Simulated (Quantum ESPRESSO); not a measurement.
## The (210) face of bcc Li (12-atom slab): surface electronic structure

Wanted: the bands by layer, the work function or ionisation potential, and valence spectra of the (210) face of bcc Li (12-atom slab).

Program: Quantum ESPRESSO 7.5. Level of theory: DFT, PBEsol, plane waves, ultrasoft GBRV pseudopotentials, scalar-relativistic. Results are calculated unless marked as measured.

This is a report of a sequence of runs, with most program output left out.

**1. Starting point**

Symmetry: Im-3m, No. 229, cubic system. Conventional cell: a = 3.509 Å, b = 3.509 Å, c = 3.509 Å, α = 90.00°, β = 90.00°, γ = 90.00°. Nearest to Li lie 8 Li at 3.04 Å.

**2. The crystal that the slab is cut from: self-consistent run**

The crystal itself, as given and without relaxation, is the reference for what the surface changes.

Input file scf.in:

```
&control
  calculation = 'scf'
  prefix = 'pes'
  outdir = './tmp'
  pseudo_dir = './pp'
  tprnfor = .true.
  tstress = .true.
/
&system
  ibrav = 0
  nat = 1
  ntyp = 1
  ecutwfc = 40.0
  ecutrho = 200.0
  occupations = 'smearing'
  nbnd = 14
  smearing = 'fd'
  degauss = 0.00367
/
&electrons
  conv_thr = 1e-09
  mixing_beta = 0.5
  electron_maxstep = 120
/
ATOMIC_SPECIES
Li 6.9400 li_pbesol_v1.4.uspp.F.UPF
CELL_PARAMETERS angstrom
 -1.754650000 1.754650000 1.754650000
 1.754650000 -1.754650000 1.754650000
 1.754650000 1.754650000 -1.754650000
ATOMIC_POSITIONS crystal
Li 0.000000000 0.000000000 0.000000000
K_POINTS automatic
16 16 16 0 0 0
```

Launch:

```bash
$ OMP_NUM_THREADS=1 mpirun -n 8 pw.x -nk 8 -in scf.in > scf.out
```

It took 2.4 s on 8 MPI ranks of Arm Neoverse V2, shared host; 18 s of CPU time.

Numbers from this step:

| Property | Result |
| --- | --- |
| free energy | -195.5125 eV |
| Fermi energy | 0.7402 eV |
| pressure | -0.795 GPa |

The run ends at a pressure of -0.80 GPa.

**3. The crystal that the slab is cut from: levels for the DOS**

The levels for the density of states are solved on the fixed potential, without another SCF cycle.

nscf.in, as its differences from scf.in of step 2:

```diff
@@ -1,3 +1,3 @@
 &control
-  calculation = 'scf'
+  calculation = 'nscf'
   prefix = 'pes'
@@ -5,4 +5,3 @@
   pseudo_dir = './pp'
-  tprnfor = .true.
-  tstress = .true.
+  verbosity = 'high'
 /
@@ -23,2 +22,3 @@
   electron_maxstep = 120
+  diago_full_acc = .true.
 /
@@ -33,2 +33,2 @@
 K_POINTS automatic
-16 16 16 0 0 0
+20 20 20 0 0 0
```

Launch:

```bash
$ OMP_NUM_THREADS=1 mpirun -n 8 pw.x -nk 8 -in nscf.in > nscf.out
```

Elapsed: 2.9 s, on 8 MPI ranks.

This step gave:

* Fermi energy: 0.7555 eV

**4. Projected DOS and spectra**

projwfc.x splits the states by atom and shell, which the spectra need, since each shell has its own cross section.

Input file projwfc.in:

```
&projwfc
  prefix = 'pes'
  outdir = './tmp'
  filpdos = 'pes'
  ngauss = 0
  degauss = 0.00735
  DeltaE = 0.05
  Emin = -29.24
  Emax = 12.76
/
```

Launch:

```bash
$ OMP_NUM_THREADS=1 mpirun -n 8 projwfc.x -nk 8 -in projwfc.in > projwfc.out
```

Elapsed: 0.84 s, on 8 MPI ranks.

Numbers from this step:

| Property | Result |
| --- | --- |
| zero of energy | Fermi level |
| share of occupied states in no projected shell | 0.0012 of the occupied states in the window |
| DOS at the Fermi level | 0.4983 states/eV/cell |

Maxima picked by a test of local sharpness, so broad peaks and shoulders can be missing; peaks within 0.45 eV of a curve's cut are left out. Valence peaks, by row:

| photon energy (eV) | binding energy (eV) | height (% of the maximum within 13 eV) | main shell | its share (%) |
| --- | --- | --- | --- | --- |
| 21.2 | 2.596 | 95.79 | Li 2s | 85.19 |
| 21.2 | 2.296 | 99.44 | Li 2s | 80.84 |
| 21.2 | 1.846 | 100 | Li 2s | 74.56 |
| 21.2 | 1.446 | 99.71 | Li 2s | 68.86 |
| 21.2 | 0.9455 | 96.83 | Li 2s | 61.59 |
| 21.2 | 0.3455 | 92.26 | Li 2s | 52.04 |
| 100 | 2.896 | 96.76 | Li 2s | 97.65 |
| 100 | 2.646 | 100 | Li 2s | 96.72 |
| 100 | 2.296 | 99.62 | Li 2s | 95.35 |
| 100 | 1.896 | 94.84 | Li 2s | 93.64 |
| 100 | 1.446 | 88.69 | Li 2s | 91.49 |
| 100 | 0.9455 | 79.51 | Li 2s | 88.63 |
| 100 | 0.3955 | 67.87 | Li 2s | 84.54 |
| 1487 | 2.896 | 97.65 | Li 2s | 99.88 |
| 1487 | 2.646 | 100 | Li 2s | 99.83 |
| 1487 | 2.296 | 98.28 | Li 2s | 99.75 |
| 1487 | 1.896 | 91.98 | Li 2s | 99.65 |
| 1487 | 1.446 | 84.14 | Li 2s | 99.53 |
| 1487 | 0.9455 | 73.21 | Li 2s | 99.35 |
| 8048 | 2.896 | 97.69 | Li 2s | 99.98 |
| 8048 | 2.646 | 100 | Li 2s | 99.98 |
| 8048 | 2.296 | 98.21 | Li 2s | 99.97 |
| 8048 | 1.896 | 91.84 | Li 2s | 99.95 |
| 8048 | 1.446 | 83.92 | Li 2s | 99.94 |
| 8048 | 0.9455 | 72.91 | Li 2s | 99.91 |

The spectra weight each projected shell by its atomic cross section (Dirac–Hartree–Slater) and angular factor, for linear light with the analyser at 30° from the polarisation. Broadening, on top of any smearing of the DOS itself: a Gaussian of 0.15 eV and a Lorentzian of 0.1 eV plus 0 times the binding energy (full widths), Fermi edge at 300 K. Curves are cut 10 eV under the photon energy, above any shell that the free atom's threshold puts out of reach, or at the lower edge of the window: 5.1 eV at 21.2 eV, 5.1 eV at 100 eV, 5.1 eV at 1486.7 eV and 5.1 eV at 8047.8 eV. Dipole terms alone, which is rough above 3 keV; no background, satellites or final-state effects.

Share of each shell in the spectrum's area (%), by photon energy:

| shell | 21.2 eV | 100 eV | 1486.7 eV | 8047.8 eV |
| --- | --- | --- | --- | --- |
| Li 2s | 72.0 | 92.6 | 99.6 | 99.9 |
| Li 2p | 28.0 | 7.4 | 0.4 | 0.1 |

At the Fermi level the DOS is 0.50 states/eV a cell, and on the broadened curves Li 2p holds 90 % of the total there.

**5. Relaxation**

System of this step: Li. The cell holds 12 atoms: 12 Li. Cell: a = 3.509 Å, b = 7.847 Å, c = 21.632 Å, α = 90.0°, β = 90.0°, γ = 90.0°. It derives from Li. How the cell was made: stoichiometric; both faces alike. Regions: L1, 1 atom (1 Li); L2, 1 atom (1 Li); L3, 1 atom (1 Li); mid, 4 atoms (4 Li); rest, 5 atoms (5 Li). Vacuum lies along c.

Levels and vacuum steps follow bond lengths, so the atoms are relaxed first. 4 atoms are held to stand for the bulk.

Input file relax.in:

```
&control
  calculation = 'relax'
  prefix = 'pes'
  outdir = './tmp'
  pseudo_dir = './pp'
  tprnfor = .true.
  nstep = 45
  forc_conv_thr = 0.00117
/
&system
  ibrav = 0
  nat = 12
  ntyp = 1
  ecutwfc = 40.0
  ecutrho = 200.0
  occupations = 'smearing'
  nbnd = 29
  smearing = 'fd'
  degauss = 0.00367
/
&electrons
  conv_thr = 1.2e-08
  mixing_beta = 0.3
  electron_maxstep = 120
  mixing_mode = 'local-TF'
/
&ions
/
ATOMIC_SPECIES
Li 6.9400 li_pbesol_v1.4.uspp.F.UPF
CELL_PARAMETERS angstrom
 3.509300000 0.000000000 0.000000000
 0.000000000 7.847033353 0.000000000
 0.000000000 0.000000000 21.631736689
ATOMIC_POSITIONS crystal
Li 1.000000000 0.316666667 0.699515573
Li 0.500000000 0.016666667 0.663240014
Li 1.000000000 0.716666667 0.626964456
Li 0.500000000 0.416666667 0.590688897
Li 1.000000000 0.116666667 0.554413338 0 0 0
Li 0.500000000 0.816666667 0.518137779 0 0 0
Li 1.000000000 0.516666667 0.481862221 0 0 0
Li 0.500000000 0.216666667 0.445586662 0 0 0
Li 1.000000000 0.916666667 0.409311103
Li 0.500000000 0.616666667 0.373035544
Li 1.000000000 0.316666667 0.336759986
Li 0.500000000 0.016666667 0.300484427
K_POINTS automatic
8 4 1 0 0 0
```

Launch:

```bash
$ OMP_NUM_THREADS=1 mpirun -n 8 pw.x -nk 4 -in relax.in > relax.out
```

It took 8.5 min on 8 MPI ranks; 68 min of CPU time.

Relaxation path:

| step | energy less that of the first step (eV) | largest force (eV/Å) |
| --- | --- | --- |
| 1 | 0.0000 | 0.1658 |
| 2 | -0.0021 | 0.1639 |
| 3 | -0.0044 | 0.1615 |
| 4 | -0.0077 | 0.1583 |
| 5 | -0.0127 | 0.1535 |
| 6 | -0.0198 | 0.1461 |
| 7 | -0.0298 | 0.1349 |
| 8 | -0.0432 | 0.1176 |
| 9 | -0.0599 | 0.0904 |
| 10 | -0.0765 | 0.0735 |
| 11 | -0.0822 | 0.0829 |
| 12 | -0.0827 | 0.0796 |
| 13 | -0.0838 | 0.0708 |
| 14 | -0.0856 | 0.0557 |
| 15 | -0.0876 | 0.0569 |
| 16 | -0.0899 | 0.0627 |
| 17 | -0.0918 | 0.0723 |
| 18 | -0.0923 | 0.0757 |
| 19 | -0.0927 | 0.0775 |
| 20 | -0.0933 | 0.0773 |
| 21 | -0.0940 | 0.0756 |
| 22 | -0.0953 | 0.0716 |

The atoms that moved most (Å):

| atom | dx | dy | dz | length |
| --- | --- | --- | --- | --- |
| Li1 | 0.000 | 0.247 | -0.229 | 0.337 |
| Li12 | 0.000 | -0.247 | 0.229 | 0.337 |
| Li9 | 0.000 | 0.096 | 0.174 | 0.199 |
| Li4 | 0.000 | -0.096 | -0.174 | 0.199 |
| Li11 | 0.000 | -0.054 | 0.154 | 0.163 |
| Li2 | 0.000 | 0.054 | -0.154 | 0.163 |
| Li10 | 0.000 | 0.123 | 0.099 | 0.158 |
| Li3 | 0.000 | -0.123 | -0.099 | 0.158 |

Final coordinates:

```cif
data_structure
_symmetry_space_group_name_H-M 'P 1'
_symmetry_Int_Tables_number 1
_cell_length_a 3.5093
_cell_length_b 7.8470
_cell_length_c 21.6317
_cell_angle_alpha 90.000
_cell_angle_beta 90.000
_cell_angle_gamma 90.000
_cell_volume 595.69
loop_
_atom_site_label
_atom_site_type_symbol
_atom_site_fract_x
_atom_site_fract_y
_atom_site_fract_z
_atom_site_occupancy
Li1 Li 0.00000 0.34814 0.68892 1
Li2 Li 0.50000 0.02357 0.65611 1
Li3 Li 0.00000 0.70097 0.62241 1
Li4 Li 0.50000 0.40443 0.58263 1
Li5 Li 0.00000 0.11667 0.55441 1
Li6 Li 0.50000 0.81667 0.51814 1
Li7 Li 0.00000 0.51667 0.48186 1
Li8 Li 0.50000 0.21667 0.44559 1
Li9 Li 0.00000 0.92890 0.41737 1
Li10 Li 0.50000 0.63236 0.37759 1
Li11 Li 0.00000 0.30977 0.34389 1
Li12 Li 0.50000 0.98519 0.31108 1
```

Numbers from this step:

```yaml
free_energy: -2344.4081 eV
fermi_energy: -1.286 eV
```

The relaxation ends 7.9 meV an atom lower, with a reported largest force of 0.072 eV/Å.

**6. Self-consistent run**

The self-consistent run comes first.

Input file scf.in:

```
&control
  calculation = 'scf'
  prefix = 'pes'
  outdir = './tmp'
  pseudo_dir = './pp'
  tprnfor = .true.
/
&system
  ibrav = 0
  nat = 12
  ntyp = 1
  ecutwfc = 40.0
  ecutrho = 200.0
  occupations = 'smearing'
  nbnd = 29
  smearing = 'fd'
  degauss = 0.00367
/
&electrons
  conv_thr = 1.2e-08
  mixing_beta = 0.3
  electron_maxstep = 120
  mixing_mode = 'local-TF'
/
ATOMIC_SPECIES
Li 6.9400 li_pbesol_v1.4.uspp.F.UPF
CELL_PARAMETERS angstrom
 3.509300040 0.000000000 0.000000000
 0.000000000 7.847033530 0.000000000
 0.000000000 0.000000000 21.631736050
ATOMIC_POSITIONS crystal
Li 1.000000000 0.348143900 0.688922760
Li 0.500000000 0.023565970 0.656113180
Li 1.000000000 0.700974590 0.622406000
Li 0.500000000 0.404430860 0.582626990
Li 1.000000000 0.116666670 0.554413340
Li 0.500000000 0.816666670 0.518137780
Li 1.000000000 0.516666670 0.481862220
Li 0.500000000 0.216666670 0.445586660
Li 1.000000000 0.928902480 0.417373010
Li 0.500000000 0.632358750 0.377594000
Li 1.000000000 0.309767360 0.343886820
Li 0.500000000 -0.014810560 0.311077240
K_POINTS automatic
10 6 1 0 0 0
```

Launch:

```bash
$ OMP_NUM_THREADS=1 mpirun -n 8 pw.x -nk 4 -in scf.in > scf.out
```

Run time: 50 s. Hardware: 8 MPI ranks.

Numbers from this step:

```
free energy  : -2344.3654 eV
Fermi energy : -1.255 eV
```

**7. Planar potential and vacuum level**

pp.x writes the bare plus Hartree potential and average.x takes its planar mean, whose flat part in the vacuum is the vacuum level.

Input file pp.in:

```
&inputpp
  prefix = 'pes'
  outdir = './tmp'
  filplot = 'v.dat'
  plot_num = 11
/
```

Input file average.in:

```
1
v.dat
1.0
400
3
3.779
```

Launch:

```bash
$ OMP_NUM_THREADS=1 pp.x -in pp.in > pp.out
$ OMP_NUM_THREADS=1 average.x < average.in > average.out
```

Wall time 1.7 s (1 MPI rank).

This step gave:

| Quantity | Value |
| --- | --- |
| work function, upper face | 3.004 eV |
| work function, lower face | 3.004 eV |

The planar mean, electrostatic potential oscillates, so the rows of the table below give means over windows of 1 Å about each position, cut where the curve ends. Its maxima inside the range that stand out by 2 % of the span (Å: eV): 8.3: -0.117, 10.5: -0.0581, 11.1: -0.0581, 13.3: -0.117. Its minima: 7.1: -0.601, 9.4: -0.534, 10.8: -0.174, 12.3: -0.534, 14.5: -0.601.

From the Fermi level. The planar mean, electrostatic potential by z; means over each step:

z (Å), planar mean, electrostatic potential (eV) and a bar from the least value:
```
        0       3.00 ##############################
        1       3.00 ##############################
        2       3.00 ##############################
        3       3.00 ##############################
        4       2.96 ##############################
        5       2.73 ############################
        6       1.57 ##################
        7      -0.31 #
        8      -0.32 #
        9      -0.31 #
       10      -0.25 ##
       11      -0.12 ###
       12      -0.39 #
       13      -0.19 ##
       14      -0.46 
       15       0.21 ######
       16       2.20 #######################
       17       2.87 #############################
       18       2.98 ##############################
       19       3.00 ##############################
       20       3.00 ##############################
       21       3.00 ##############################
```

**8. Projected DOS and spectra**

Input file projwfc.in:

```
&projwfc
  prefix = 'pes'
  outdir = './tmp'
  filpdos = 'pes'
  ngauss = 0
  degauss = 0.01102
  DeltaE = 0.05
  Emin = -31.26
  Emax = 10.74
/
```

Launch:

```bash
$ OMP_NUM_THREADS=1 mpirun -n 8 projwfc.x -in projwfc.in > projwfc.out
```

The job ended after 1.4 s (8 MPI ranks).

Numbers from this step:

```yaml
share_of_occupied_states_in_no_projected_shell: 0.0019 of the occupied states in the window
dos_at_the_fermi_level: 7.833 states/eV/cell
```

The DOS has structure finer than the step of the table below, so its rows give means over 0.25 eV, whole bins alone (the curve runs from -5.18 to 2.92 eV). Peaks (eV: height): total 0.020: 8.06, 0.720: 8.12; Li 2p 0.020: 6.98, 0.720: 7.48, 2.620: 4.37; Li 2s -2.480: 1.62, -1.680: 1.23, -1.180: 1.22, 0.020: 1.06, 2.720: 1.17.

The DOS by E, zero at the Fermi level; means over each step; values in states/eV/cell:

| E (eV) | total | Li 2p | Li 2s |
| --- | --- | --- | --- |
| -4.00 | 0 | 0 | 0 |
| -3.75 | 0.00219 | 2.6e-4 | 0.00193 |
| -3.50 | 0.172 | 0.0266 | 0.145 |
| -3.25 | 1.11 | 0.247 | 0.861 |
| -3.00 | 1.57 | 0.551 | 1.01 |
| -2.75 | 1.78 | 0.815 | 0.969 |
| -2.50 | 3.00 | 1.55 | 1.44 |
| -2.25 | 2.93 | 1.69 | 1.23 |
| -2.00 | 2.77 | 1.79 | 0.977 |
| -1.75 | 3.70 | 2.55 | 1.14 |
| -1.50 | 3.63 | 2.57 | 1.06 |
| -1.25 | 4.47 | 3.30 | 1.17 |
| -1.00 | 4.70 | 3.63 | 1.06 |
| -0.75 | 4.58 | 3.68 | 0.891 |
| -0.50 | 4.85 | 3.97 | 0.862 |
| -0.25 | 5.37 | 4.53 | 0.826 |
| 0.00 | 7.35 | 6.36 | 0.966 |
| 0.25 | 6.55 | 5.86 | 0.667 |
| 0.50 | 7.09 | 6.53 | 0.538 |
| 0.75 | 7.83 | 7.21 | 0.590 |
| 1.00 | 6.63 | 6.12 | 0.477 |
| 1.25 | 6.42 | 6.00 | 0.388 |
| 1.50 | 5.41 | 5.09 | 0.287 |
| 1.75 | 3.79 | 3.52 | 0.222 |
| 2.00 | 4.09 | 3.66 | 0.337 |
| 2.25 | 4.49 | 3.89 | 0.476 |
| 2.50 | 5.05 | 4.05 | 0.839 |
| 2.75 | 5.85 | 4.08 | 1.11 |

Sums over each group's atoms; a table of it gives point samples, which can step over narrow peaks. The DOS of the group by E, zero at the Fermi level; 7 of 10 lines; values in states/eV:

| E (eV) | other layers: Li 2p | middle: Li 2p | other layers: Li 2s | layer 2: Li 2p | layer 3: Li 2p | layer 1: Li 2p | middle: Li 2s |
| --- | --- | --- | --- | --- | --- | --- | --- |
| -5.13 | 0 | 0 | 0 | 0 | 0 | 0 | 0 |
| -4.73 | 0 | 0 | 0 | 0 | 0 | 0 | 0 |
| -4.33 | 0 | 0 | 0 | 0 | 0 | 0 | 0 |
| -3.93 | 0 | 0 | 0 | 0 | 0 | 0 | 0 |
| -3.53 | 0.00460 | 0.00214 | 0.0232 | 0.00110 | 0.00105 | 0.00103 | 0.0295 |
| -3.13 | 0.160 | 0.138 | 0.384 | 0.0309 | 0.0362 | 0.0251 | 0.495 |
| -2.73 | 0.274 | 0.367 | 0.377 | 0.0464 | 0.0537 | 0.0350 | 0.350 |
| -2.33 | 0.648 | 0.786 | 0.624 | 0.0959 | 0.121 | 0.0891 | 0.389 |
| -1.93 | 0.747 | 0.776 | 0.416 | 0.131 | 0.133 | 0.0998 | 0.286 |
| -1.53 | 1.07 | 0.906 | 0.451 | 0.193 | 0.190 | 0.115 | 0.264 |
| -1.13 | 1.53 | 1.35 | 0.535 | 0.253 | 0.265 | 0.224 | 0.246 |
| -0.73 | 1.55 | 1.34 | 0.368 | 0.263 | 0.312 | 0.216 | 0.238 |
| -0.33 | 1.85 | 1.26 | 0.396 | 0.368 | 0.382 | 0.326 | 0.136 |
| 0.07 | 2.82 | 2.11 | 0.438 | 0.646 | 0.605 | 0.546 | 0.223 |
| 0.47 | 2.79 | 1.89 | 0.246 | 0.601 | 0.636 | 0.584 | 0.103 |
| 0.87 | 3.20 | 1.42 | 0.241 | 0.752 | 0.487 | 0.974 | 0.114 |
| 1.27 | 2.51 | 1.73 | 0.171 | 0.643 | 0.464 | 0.645 | 0.0809 |
| 1.67 | 1.58 | 0.928 | 0.0908 | 0.404 | 0.352 | 0.475 | 0.0370 |
| 2.07 | 1.66 | 0.698 | 0.158 | 0.348 | 0.295 | 0.673 | 0.0590 |
| 2.47 | 1.72 | 0.845 | 0.361 | 0.314 | 0.392 | 0.674 | 0.0780 |
| 2.87 | 1.89 | 0.796 | 0.483 | 0.344 | 0.266 | 0.662 | 0.163 |

This run's widths, added to any smearing of the DOS itself: Gaussian 0.6 eV, Lorentzian 0.05 eV. The intensity by binding energy, zero at the Fermi level; values in % of the maximum within 13 eV:

| binding energy (eV) | 21.2 eV | 100 eV | 1486.7 eV | 5414.7 eV | 9251.7 eV |
| --- | --- | --- | --- | --- | --- |
| -1.25 | 0.488 | 0.455 | 0.410 | 0.402 | 0.400 |
| -1.00 | 0.696 | 0.642 | 0.569 | 0.556 | 0.554 |
| -0.75 | 1.38 | 1.24 | 1.06 | 1.03 | 1.02 |
| -0.50 | 5.32 | 4.64 | 3.76 | 3.64 | 3.62 |
| -0.25 | 21.6 | 18.8 | 15.0 | 14.5 | 14.4 |
| 0.00 | 53.8 | 47.7 | 37.9 | 36.6 | 36.3 |
| 0.25 | 81.9 | 74.2 | 60.1 | 58.0 | 57.7 |
| 0.50 | 92.0 | 84.3 | 71.5 | 69.4 | 69.1 |
| 0.75 | 94.6 | 88.0 | 78.4 | 76.6 | 76.2 |
| 1.00 | 98.5 | 95.0 | 86.4 | 84.5 | 84.2 |
| 1.25 | 99.5 | 99.8 | 91.6 | 89.6 | 89.3 |
| 1.50 | 95.1 | 96.2 | 91.8 | 90.2 | 89.9 |
| 1.75 | 88.7 | 88.2 | 90.0 | 89.1 | 88.9 |
| 2.00 | 85.1 | 84.7 | 91.1 | 90.6 | 90.5 |
| 2.25 | 86.9 | 88.4 | 97.8 | 97.5 | 97.5 |
| 2.50 | 83.4 | 84.8 | 98.3 | 98.5 | 98.6 |
| 2.75 | 69.9 | 68.4 | 87.1 | 88.2 | 88.3 |
| 3.00 | 55.5 | 51.9 | 73.5 | 75.1 | 75.3 |
| 3.25 | 38.7 | 35.7 | 53.2 | 54.6 | 54.9 |
| 3.50 | 19.0 | 17.5 | 26.5 | 27.2 | 27.3 |
| 3.75 | 5.96 | 5.56 | 8.26 | 8.47 | 8.51 |
| 4.00 | 1.53 | 1.45 | 2.02 | 2.06 | 2.06 |
| 4.25 | 0.646 | 0.619 | 0.785 | 0.795 | 0.796 |
| 4.50 | 0.431 | 0.415 | 0.503 | 0.507 | 0.508 |
| 4.75 | 0.331 | 0.319 | 0.379 | 0.381 | 0.381 |
| 5.00 | 0.266 | 0.257 | 0.300 | 0.302 | 0.302 |

Maxima picked by a test of local sharpness, so broad peaks and shoulders can be missing; peaks within 0.45 eV of a curve's cut are left out. Valence peaks, by row:

| photon energy (eV) | binding energy (eV) | height (% of the maximum within 13 eV) | main shell | its share (%) |
| --- | --- | --- | --- | --- |
| 21.2 | 2.305 | 87.26 | Li 2s | 83.92 |
| 21.2 | 1.155 | 100 | Li 2s | 70.44 |
| 100 | 2.305 | 89.02 | Li 2s | 95.72 |
| 100 | 1.255 | 100 | Li 2s | 92.01 |
| 1487 | 2.405 | 100 | Li 2s | 99.64 |
| 1487 | 1.355 | 92.25 | Li 2s | 99.22 |
| 5415 | 2.405 | 100 | Li 2s | 99.89 |
| 5415 | 1.405 | 90.39 | Li 2s | 99.78 |
| 9252 | 2.405 | 100 | Li 2s | 99.95 |
| 9252 | 1.405 | 90.07 | Li 2s | 99.89 |

The broadened DOS, unweighted empty DOS by E, zero at the Fermi level; read off at these points:

| E (eV) | broadened DOS, unweighted empty DOS (states/eV/cell) |
| --- | --- |
| -0.93 | 0.00137 |
| -0.83 | 0.00551 |
| -0.73 | 0.0194 |
| -0.63 | 0.0592 |
| -0.53 | 0.158 |
| -0.33 | 0.760 |
| -0.23 | 1.38 |
| -0.13 | 2.23 |
| -0.03 | 3.23 |
| 0.07 | 4.26 |
| 0.17 | 5.19 |
| 0.27 | 5.93 |
| 0.37 | 6.48 |
| 0.47 | 6.86 |
| 0.57 | 7.10 |
| 0.67 | 7.21 |
| 0.77 | 7.21 |
| 0.87 | 7.10 |
| 0.97 | 6.91 |
| 1.07 | 6.67 |
| 1.17 | 6.40 |
| 1.27 | 6.09 |
| 1.37 | 5.73 |
| 1.47 | 5.35 |
| 1.57 | 4.97 |
| 1.67 | 4.64 |
| 1.87 | 4.26 |
| 1.97 | 4.23 |
| 2.07 | 4.29 |
| 2.17 | 4.42 |
| 2.27 | 4.58 |

Recipe: projected DOS times atomic cross section and asymmetry factor (unpolarised light, 54.7° from the beam), occupied states only, Fermi edge at 300 K, a Lorentzian width of 0.05 eV growing by 0 eV per eV of binding energy, and a resolution of 0.6 eV. Each atom is damped by exp[−depth/(λ cos θ)], θ = 75° from the normal, λ from the universal curve. Curves are cut 10 eV under the photon energy, above any shell that the free atom's threshold puts out of reach, or at the lower edge of the window: 5.2 eV at 21.2 eV, 5.2 eV at 100 eV, 5.2 eV at 1486.7 eV, 5.2 eV at 5414.7 eV and 5.2 eV at 9251.7 eV. Matrix elements of the solid and inelastic losses aren't modelled, nor non-dipole terms, which matter above 3 keV.

Share of each shell in the spectrum's area (%), by photon energy:

| shell | 21.2 eV | 100 eV | 1486.7 eV | 5414.7 eV | 9251.7 eV |
| --- | --- | --- | --- | --- | --- |
| Li 2s | 74.0 | 92.2 | 99.3 | 99.8 | 99.9 |
| Li 2p | 26.0 | 7.8 | 0.7 | 0.2 | 0.1 |

Cross sections used, in Mb an electron:

| shell | 21.2 eV | 100 eV | 1486.7 eV | 5414.7 eV | 9251.7 eV |
| --- | --- | --- | --- | --- | --- |
| Li 2s | 0.47 | 0.018 | 1.1e-5 | 1.7e-7 | 2.9e-8 |
| Li 2p | 0.075 | 8.0e-4 | 3.3e-8 | 1.5e-10 | 1.3e-11 |

At the Fermi level the DOS is 7.83 states/eV a cell, and on the broadened curves Li 2p holds 87 % of the total there.

(Continued in part 2 of 3.)

[Logs are printed without paths, hosts, clocks, repeated set-up lines and the standing remarks that a program may print on its own settings, such as how far it seeks lower states.]

[Hosts, paths, dates, database ids (printed as entryN), source tags and the programs' standing remarks are cut or masked in the printed files.]

[Maps of the electrostatic potential energy from the unnamed code leave out the sawtooth potential of an applied field or a dipole correction, so their vacuum need not be flat; work functions include it.]
